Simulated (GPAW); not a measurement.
# Cu K-edge XANES of Cu2Se (Fm-3m), part 2 of 3

What does one-electron theory with a core hole give for the Cu K edge of Cu2Se (Fm-3m)?

GPAW 26.7.0; X-ray absorption from dipole matrix elements to empty bands, plane-wave PAW LDA.

So far. Step 2 (Ground state of the crystal): The mesh shows no gap, so the system is treated as a metal and the core electron is put at the Fermi level (neutral cell). Step 3 (Spectrum without a core hole, Cu atom 2): Main maxima below 30 eV (height): 4.4 eV (0.99), 14.0 eV (1.70), 21.6 eV (0.97) and 26.2 eV (1.15). A K edge sees empty p states on the absorber.

## Step 5: Spectrum with XCH, Cu atom 2

The holes are 7.1 Å apart. In GPAW the data set carries the hole's charge, so charge=0 means a charged cell and charge=-1 a neutral one. The excited electron is kept in the cell, where it fills the lowest empty states and screens the hole. After the field has converged, empty bands are computed with the density fixed and the dipole matrix elements are summed.

xas.py reads:

```python
import numpy as np
from ase import Atoms
from ase.parallel import parprint, paropen
from gpaw import GPAW, PW, FermiDirac, Mixer, MixerDif, setup_paths
from gpaw.test import gen
setup_paths.insert(0, '.')
gen('Cu', name='fch1s', xcname='LDA', corehole=(1, 0, 1), write_xml=True)
from gpaw.mpi import world
world.barrier()

atoms = Atoms('Se6Cu12',
    cell=[[2.901009, 5.802018, 2.901009],
     [5.802018, -2.901009, -2.901009],
     [-2.901009, 5.802018, -2.901009]],
    scaled_positions=[[0, 0, 0],
     [0.5, 0.33333333, 0.16666667],
     [0, 0.66666667, 0.33333333],
     [0, 0.33333333, 0.66666667],
     [0.5, 0.66666667, 0.83333333],
     [0.5, 0, 0.5],
     [0.375, 0, 0.875],
     [0.875, 0.33333333, 0.04166667],
     [0.375, 0.66666667, 0.20833333],
     [0.375, 0.33333333, 0.54166667],
     [0.875, 0.66666667, 0.70833333],
     [0.875, 0, 0.375],
     [0.125, 0, 0.625],
     [0.625, 0.33333333, 0.79166667],
     [0.125, 0.66666667, 0.95833333],
     [0.125, 0.33333333, 0.29166667],
     [0.625, 0.66666667, 0.45833333],
     [0.625, 0, 0.125]],
    pbc=True)
atoms.calc = calc = GPAW(legacy_gpaw=True, mode=PW(430), xc='LDA', setups={6: 'fch1s'},
    kpts={'size': (3, 3, 3), 'gamma': True}, occupations=FermiDirac(0.1),
    charge=-1, mixer=Mixer(0.1, 5, 50), maxiter=150,
    convergence={'density': 0.0001}, txt='scf.txt')
energy = atoms.get_potential_energy() + calc.get_reference_energy()
ef = calc.get_fermi_level()
out = dict(energy=energy, fermi=ef, forces=atoms.get_forces().tolist())
parprint(f'all-electron energy {energy:.4f} eV, Fermi level {ef:.4f} eV')
ev = np.array([[calc.get_eigenvalues(k, s) for k in range(len(calc.get_ibz_k_points()))] for s in range(calc.get_number_of_spins())])
out['homo'], out['lumo'], out['counts'] = ev[ev < ef].max(), ev[ev > ef].min(), sorted(set((ev < ef).sum((0, 2)).tolist()))
out['filled'] = (ev[:, 0] < ef).sum(1).tolist()

from ase.units import Ha
from gpaw.xas import dipole_matrix_elements
nb = int(calc.get_number_of_electrons() / 2) + 177
top, nb = nb, nb + 8 + nb // 12
nscf = calc.fixed_density(kpts={'size': (3, 3, 3), 'gamma': True}, nbands=nb,
    convergence={'bands': top, 'eigenstates': 1e-5}, maxiter=60, txt='nscf.txt')
cell = atoms.cell.array
ops = [cell.T @ U.T @ np.linalg.inv(cell.T) for U in nscf.wfs.kd.symmetry.op_scc]
E = np.arange(-6, 34, 0.1)
fwhm = np.interp(E, [4, 25], [1.55, 3.5])
Y, X, zero, highest = 0, 0, 1e9, 1e9
for spin in range(nscf.get_number_of_spins()):
    wfs = nscf.wfs
    A = dipole_matrix_elements(wfs.setups[6])
    eps = np.zeros((wfs.kd.nibzkpts, nb))
    d = np.zeros((3, A.shape[1], wfs.kd.nibzkpts, nb), complex)
    for kpt in wfs.kpt_u:
        if kpt.s == spin and 6 in kpt.P_ani:
            eps[kpt.k] = kpt.eps_n * Ha
            d[:, :, kpt.k] = (kpt.weight * wfs.nspins / 2) ** 0.5 * np.inner(A, kpt.P_ani[6])
    world.sum(eps)
    world.sum(d)
    T = np.einsum('amkn,bmkn->abkn', d, d.conj()).real
    T = sum(np.einsum('ai,ijkn,bj->abkn', R, T, R) for R in ops) / len(ops)
    empty = eps > ef
    zero, highest = min(zero, eps[empty].min()), min(highest, eps[:, top - 1].min())
    lines = [(eps, T, empty)] if spin == 0 else lines + [(eps, T, empty)]
for eps, T, empty in lines:
    f = np.einsum('aakn->akn', T).reshape(3, -1)
    x = eps.ravel() - zero
    w = np.interp(x, E, fwhm) / 2.35482
    g = np.exp(-0.5 * ((E[:, None] - x) / w) ** 2) / (w * (2 * np.pi) ** 0.5)
    Y = Y + (f * empty.ravel()) @ g.T
    X = X + (f * ~empty.ravel()) @ g.T
out.update(E=E.round(2).tolist(), xas=Y.tolist(), xes=X.tolist(), zero=zero, valid=highest - zero, nk=len(eps), nb=nb)
for i in range(0, len(E), 10):
    parprint(f'{E[i]:7.2f}', *(f'{v:10.3e}' for v in Y[:, i]))
import json
with paropen('out.json', 'w') as f:
    json.dump(out, f)
```

On the command line:

```
$ OMP_NUM_THREADS=1 mpirun -n 4 gpaw python xas.py
```

Numbers of over 12 decimals in the logs are rounded to 6 here.

The log of the run:

```text
Input parameters:
  charge: -1
  convergence: {density: 0.0001}
  kpts: {gamma: True,
         size: (3, 3, 3)}
  maxiter: 150
  mixer: {backend: pulay,
          beta: 0.1,
          method: separate,
          nmaxold: 5,
          weight: 50}
  mode: {ecut: 430.0,
         name: pw}
  occupations: {fixmagmom: False,
                name: fermi-dirac,
                width: 0.1}
  setups: {6: fch1s}

Initialize ...

[... PAW data sets ...]

Reference energy: -926517.309667  # eV

Spin-paired calculation

[... convergence settings ...]
Symmetries present (total): 2
  [... symmetry matrices ...]

27 k-points: 3 x 3 x 3 Monkhorst-Pack grid
10 k-points in the irreducible part of the Brillouin zone
       k-points in crystal coordinates                weights
   0:     0.00000000    0.00000000    0.00000000          1/27
   1:     0.00000000    0.33333333   -0.33333333          4/27
   2:     0.00000000    0.33333333    0.00000000          2/27
   3:     0.00000000    0.33333333    0.33333333          2/27
   4:     0.33333333   -0.33333333   -0.33333333          2/27
   5:     0.33333333    0.00000000    0.00000000          2/27
   6:     0.33333333    0.00000000    0.33333333          4/27
   7:     0.33333333    0.33333333   -0.33333333          4/27
   8:     0.33333333    0.33333333    0.00000000          4/27
   9:     0.33333333    0.33333333    0.33333333          2/27

Wave functions: Plane wave expansion
  Cutoff energy: 430.000 eV
  Number of coefficients (min, max): 5881, 5941
  Pulay-stress correction: 0.000000 eV/Ang^3 (de/decut=0.000000)
  Using FFTW library
  Wavefunction extrapolation:
    Improved wavefunction reuse through dual PAW basis

Occupation numbers: Fermi-Dirac:
  width: 0.1000  # eV

Eigensolver
   Davidson(niter=2)

Densities:
  Coarse grid: 35*35*35 grid
  Fine grid: 70*70*70 grid
  Total Charge: 0.000000

Density mixing:
  Method: separate
  Backend: pulay
  Linear mixing parameter: 0.1
  old densities: 5
  Width of damping distribution: 1.1
  Damping of long wavelength oscillations: 50

[... Hamiltonian set-up ...]
Number of atoms: 18
Number of atomic orbitals: 132
Number of bands in calculation: 106
Number of valence electrons: 169
Bands to converge: occupied

... initialized

Initializing position-dependent things.

Density initialized from atomic densities
Creating initial wave functions:
  106 bands from LCAO basis set

                   Cu
                 Cu     Cu
              Se
            Cu     Cu     Cu
                    Se
          Cu     Cu     Cu
           Se        Se
               Cu     Cu
            Se
                 Cu
                  Se

Atomic positions and initial magnetic moments

Positions:
   0 Se     0.000000    0.000000    0.000000    ( 0.0000,  0.0000,  0.0000)
   1 Se     2.901009    2.901009    0.000000    ( 0.0000,  0.0000,  0.0000)
   2 Se     2.901009   -0.000000   -2.901009    ( 0.0000,  0.0000,  0.0000)
   3 Se    -0.000000    2.901009   -2.901009    ( 0.0000,  0.0000,  0.0000)
   4 Se     2.901009    5.802018   -2.901009    ( 0.0000,  0.0000,  0.0000)
   5 Se     0.000000    5.802018    0.000000    ( 0.0000,  0.0000,  0.0000)
   6 Cu    -1.450505    7.252523   -1.450505    ( 0.0000,  0.0000,  0.0000)
[...]
15 Cu     1.450504    1.450505   -1.450505    ( 0.0000,  0.0000,  0.0000)
  16 Cu     4.351514    4.351513   -1.450505    ( 0.0000,  0.0000,  0.0000)
  17 Cu     1.450505    4.351514    1.450505    ( 0.0000,  0.0000,  0.0000)

Unit cell:
           periodic     x           y           z      points  spacing
  1. axis:    yes    2.901009    5.802018    2.901009    35     0.1914
  2. axis:    yes    5.802018   -2.901009   -2.901009    35     0.1758
  3. axis:    yes   -2.901009    5.802018   -2.901009    35     0.1681

  Lengths:   7.105992   7.105992   7.105992
  Angles:  120.000000  70.528779  99.594068

Effective grid spacing dv^(1/3) = 0.1898

iter:   1   -97.615458
iter:   2   -88.746036   -0.93  -1.25
iter:   3   -86.540811   -1.04  -1.47
iter:   4   -86.412908   -2.28  -1.68
iter:   5   -86.298502   -2.23  -1.75
iter:   6   -86.196759   -2.21  -2.21
iter:   7   -86.173449   -2.85  -2.26
iter:   8   -86.157446c  -3.04  -2.78
iter:   9   -86.155401c  -4.10  -3.03
iter:  10   -86.154979c  -4.78  -3.42
iter:  11   -86.154847c  -5.26  -3.56
iter:  12   -86.154824c  -6.15  -3.66
iter:  13   -86.154814c  -6.43  -3.82
iter:  14   -86.154801c  -6.48  -4.07c
iter:  15   -86.154820c  -6.21  -4.18c
iter:  16   -86.154803c  -6.62  -4.36c
iter:  17   -86.154802c  -7.76c -4.74c

Converged after 17 iterations.

Dipole moment: (-0.205444, 0.384007, -0.205444) |e|*Ang

Energy contributions relative to reference atoms: (reference = -926517.309667)

Kinetic:        -10.859605
Potential:       -2.797674
External:        +0.000000
XC:             -73.235194
Entropy (-ST):   -0.049428
Local:           +0.762385
SIC:             +0.000000
--------------------------
Free energy:    -86.179516
Extrapolated:   -86.154802

Showing only first 2 kpts
 Kpt  Band  Eigenvalues  Occupancy
  0    82      7.05253    1.98448
  0    83      7.14457    1.96150
  0    84      7.14625    1.96086
  0    85      7.15235    1.95845

  1    82      6.35990    1.99998
  1    83      6.74894    1.99925
  1    84      7.74742    0.21861
[...]
Fermi level: 7.53764

No gap
No difference between direct/indirect transitions

Forces in eV/Ang:
  0 Se   -0.16523   -0.15075   -0.16523
  1 Se    0.16564    0.17095   -0.14692
  2 Se   -0.02309   -0.01730    0.00650
  3 Se    0.00650   -0.01730   -0.02309
  4 Se   -0.14692    0.17095    0.16564
  5 Se    0.17423   -0.15970    0.17423
  6 Cu   -0.02277   -0.01888   -0.02277
[...]
15 Cu   -0.02696   -0.02561   -0.16490
 16 Cu    0.05110    0.04963    0.12418
 17 Cu    0.01053    0.08342    0.01053
Scalar-relativistic atomic LDA calculation for Cu (Copper, Z=29)
Core hole in 1s state (1s occupation: 1.0)
600 radial gridpoints.
|------------------------------------------------|
|------------------------------------------------|
[... the atom generator's iteration count ...]

Energy contributions:
-------------------------
Kinetic:    +1336.692400
XC:           -57.131451
Potential:  -2600.779951
-------------------------
Total:      -1321.219003

state      eigenvalue         ekin         rmax
-----------------------------------------------
1s^1.0 :  -337.058981   426.036309        0.034
2s^2.0 :   -41.859242    83.018235        0.193
2p^6.0 :   -37.118937    82.366106        0.153
3s^2.0 :    -4.941495    18.413630        0.596
3p^6.0 :    -3.402187    16.582998        0.594
3d^10.0:    -0.747943    11.230631        0.562
4s^1.0 :    -0.517664     1.791433        2.006
4p^0.0 :    -0.294182     1.077284        2.520
-----------------------------------------------
(units: Bohr and Hartree)

Generating PAW setup
Kinetic energy of the core from tauc = 1233.538363
Cutoffs:
rc(s)=2.200
rc(p)=2.200
rc(d)=2.000
rc(vbar)=1.800
rc(comp)=2.000
rc(nct)=2.200

Kinetic energy of the core states: 1222.594660
Charge: 1.0
Core electrons: 17.0
Valence electrons: 11.0
Pseudo-core charge: 0.267927
Shape function alpha=2.500
Pseudo-electron charge 3.306954
state    eigenvalue         norm
--------------------------------
4s(1) :    -0.517664     1.110086
*s    :     0.482336
4p(0) :    -0.294182     1.012069
*p    :     0.705818
3d(10):    -0.747943     0.192894
*d    :     0.252057
--------------------------------

Diagonalizing with gridspacing h=0.050

state   all-electron     PAW
-------------------------------
4s:      -0.517664    -0.517809
4p:      -0.294182    -0.294289
3d:      -0.747943    -0.748405
*f:                   -0.018700
-------------------------------
all-electron energy -926603.4645 eV, Fermi level 7.5376 eV
[...]
31.00  1.786e-07  1.777e-07  1.786e-07
  32.00  1.535e-07  1.561e-07  1.535e-07
  33.00  1.312e-07  1.350e-07  1.312e-07
```

Run time: 4.5 min. Hardware: 4 MPI ranks of Arm Neoverse V1, shared host; peak memory 0.43 GiB.

The Cu K spectrum, Cu atom 2, excited-electron core hole (neutral cell) (energy from the lowest empty level; intensity scaled to a mean of 1 over the first 20 eV):

| E (eV) | intensity |
| --- | --- |
| -2.0 | 0.00 |
| -1.4 | 0.00 |
| -0.8 | 0.02 |
| -0.2 | 0.11 |
| 0.4 | 0.31 |
| 1.0 | 0.52 |
| 1.6 | 0.61 |
| 2.2 | 0.75 |
| 2.8 | 1.07 |
| 3.4 | 1.26 |
| 4.0 | 1.13 |
| 4.6 | 0.94 |
| 5.2 | 0.87 |
| 5.8 | 0.90 |
| 6.4 | 0.99 |
| 7.0 | 1.08 |
| 7.6 | 1.16 |
| 8.2 | 1.23 |
| 8.8 | 1.26 |
| 9.4 | 1.26 |
| 10.0 | 1.24 |
| 10.6 | 1.32 |
| 11.2 | 1.47 |
| 11.8 | 1.58 |
| 12.4 | 1.58 |
| 13.0 | 1.46 |
| 13.6 | 1.28 |
| 14.2 | 1.08 |
| 14.8 | 0.91 |
| 15.4 | 0.79 |
| 16.0 | 0.72 |
| 16.6 | 0.68 |
| 17.2 | 0.67 |
| 17.8 | 0.67 |
| 18.4 | 0.69 |
| 19.0 | 0.73 |
| 19.6 | 0.77 |
| 20.2 | 0.80 |
| 20.8 | 0.81 |
| 21.4 | 0.82 |
| 22.0 | 0.83 |
| 22.6 | 0.87 |
| 23.2 | 0.93 |
| 23.8 | 0.99 |
| 24.4 | 1.02 |
| 25.0 | 1.02 |
| 25.6 | 1.00 |
| 26.2 | 0.96 |
| 26.8 | 0.92 |
| 27.4 | 0.88 |
| 28.0 | 0.87 |
| 28.6 | 0.89 |
| 29.2 | 0.94 |
| 29.8 | 0.99 |
| 30.4 | 1.02 |
| 31.0 | 0.99 |
| 31.6 | 0.92 |

Main maxima below 30 eV (height): 3.4 eV (1.26), 9.0 eV (1.27), 12.0 eV (1.59) and 24.8 eV (1.03). 

The total-energy difference is 8991.66 eV. One term is added: -29.79 eV, since the hole is spin-paired here and a spin-polarised one costs that much less in the free atom (computed apart). The photon energy is then 8961.87 eV. The tabulated edge of the element is 8979 eV. The functional leaves an error in such absolute values: in the free atom LDA prices this hole 18.3 eV below PBE (computed apart), and PBE is itself good to a few eV.

## Step 6: Reference energy of the cell

The cell and mesh change for the next run, so it gets a reference energy of its own.

scf.py reads:

```python
import numpy as np
from ase import Atoms
from ase.parallel import parprint, paropen
from gpaw import GPAW, PW, FermiDirac, Mixer, MixerDif, setup_paths
from gpaw.test import gen
setup_paths.insert(0, '.')
gen('Cu', name='nch1s', xcname='LDA', corehole=(1, 0, 0), write_xml=True)
from gpaw.mpi import world
world.barrier()

atoms = Atoms('SeCu2',
    cell=[[0, 2.901009, 2.901009],
     [2.901009, 0, 2.901009],
     [2.901009, 2.901009, 0]],
    scaled_positions=[[0, 0, 0],
     [0.25, 0.25, 0.25],
     [0.75, 0.75, 0.75]],
    pbc=True)
atoms.calc = calc = GPAW(legacy_gpaw=True, mode=PW(430), xc='LDA', setups={1: 'nch1s'},
    kpts={'size': (5, 5, 5), 'gamma': True}, occupations=FermiDirac(0.1),
    charge=0, mixer=Mixer(0.1, 5, 50), maxiter=150,
    convergence={'density': 0.0001}, txt='scf.txt')
energy = atoms.get_potential_energy() + calc.get_reference_energy()
ef = calc.get_fermi_level()
out = dict(energy=energy, fermi=ef, forces=atoms.get_forces().tolist())
parprint(f'all-electron energy {energy:.4f} eV, Fermi level {ef:.4f} eV')
ev = np.array([[calc.get_eigenvalues(k, s) for k in range(len(calc.get_ibz_k_points()))] for s in range(calc.get_number_of_spins())])
out['homo'], out['lumo'], out['counts'] = ev[ev < ef].max(), ev[ev > ef].min(), sorted(set((ev < ef).sum((0, 2)).tolist()))
out['filled'] = (ev[:, 0] < ef).sum(1).tolist()
import json
with paropen('out.json', 'w') as f:
    json.dump(out, f)
```

On the command line:

```
$ OMP_NUM_THREADS=1 mpirun -n 4 gpaw python scf.py
```

The log of the run:

```text
Input parameters:
  convergence: {density: 0.0001}
  kpts: {gamma: True,
         size: (5, 5, 5)}
  maxiter: 150
  mixer: {backend: pulay,
          beta: 0.1,
          method: separate,
          nmaxold: 5,
          weight: 50}
  mode: {ecut: 430.0,
         name: pw}
  occupations: {fixmagmom: False,
                name: fermi-dirac,
                width: 0.1}
  setups: {1: nch1s}

Initialize ...

[...]
*s    :     0.821514
4p(0) :    -0.028757     1.001617
*p    :     0.971243
3d(10):    -0.195673     0.277238
*d    :     0.804327
--------------------------------

Diagonalizing with gridspacing h=0.050

state   all-electron     PAW
-------------------------------
4s:      -0.178486    -0.178572
4p:      -0.028757    -0.028678
3d:      -0.195673    -0.196155
*f:                    0.071609
-------------------------------
all-electron energy -155932.4707 eV, Fermi level 7.0412 eV
[key lines of the parts left out:]
Converged after 13 iterations.
Dipole moment: (0.000000, 0.000000, 0.000000) |e|*Ang
Free energy:    -13.115174
Fermi level: 7.04124
```

Wall time 7.4 s (4 MPI ranks); peak memory 0.16 GiB.

(Part 2 of 3 ends here.)

[Banner, clock and machine lines of the logs are left out without a mark of their own.]

[Logs are printed without paths, hosts, clocks, repeated set-up lines and the standing remarks that a program may print on its own settings, such as how far it seeks lower states.]

[Hosts, paths, dates, database ids (printed as entryN), source tags and the programs' standing remarks are cut or masked in the printed files.]

[Lists of maxima count a maximum above −3 eV only where it reaches 4 % of the highest in the window and stands out from its surroundings by 2 % of it (1.5 % where it reaches 55 %); shoulders and weaker maxima are passed over, and of the rest the first, up to two pre-edge ones and the few strongest are named.]
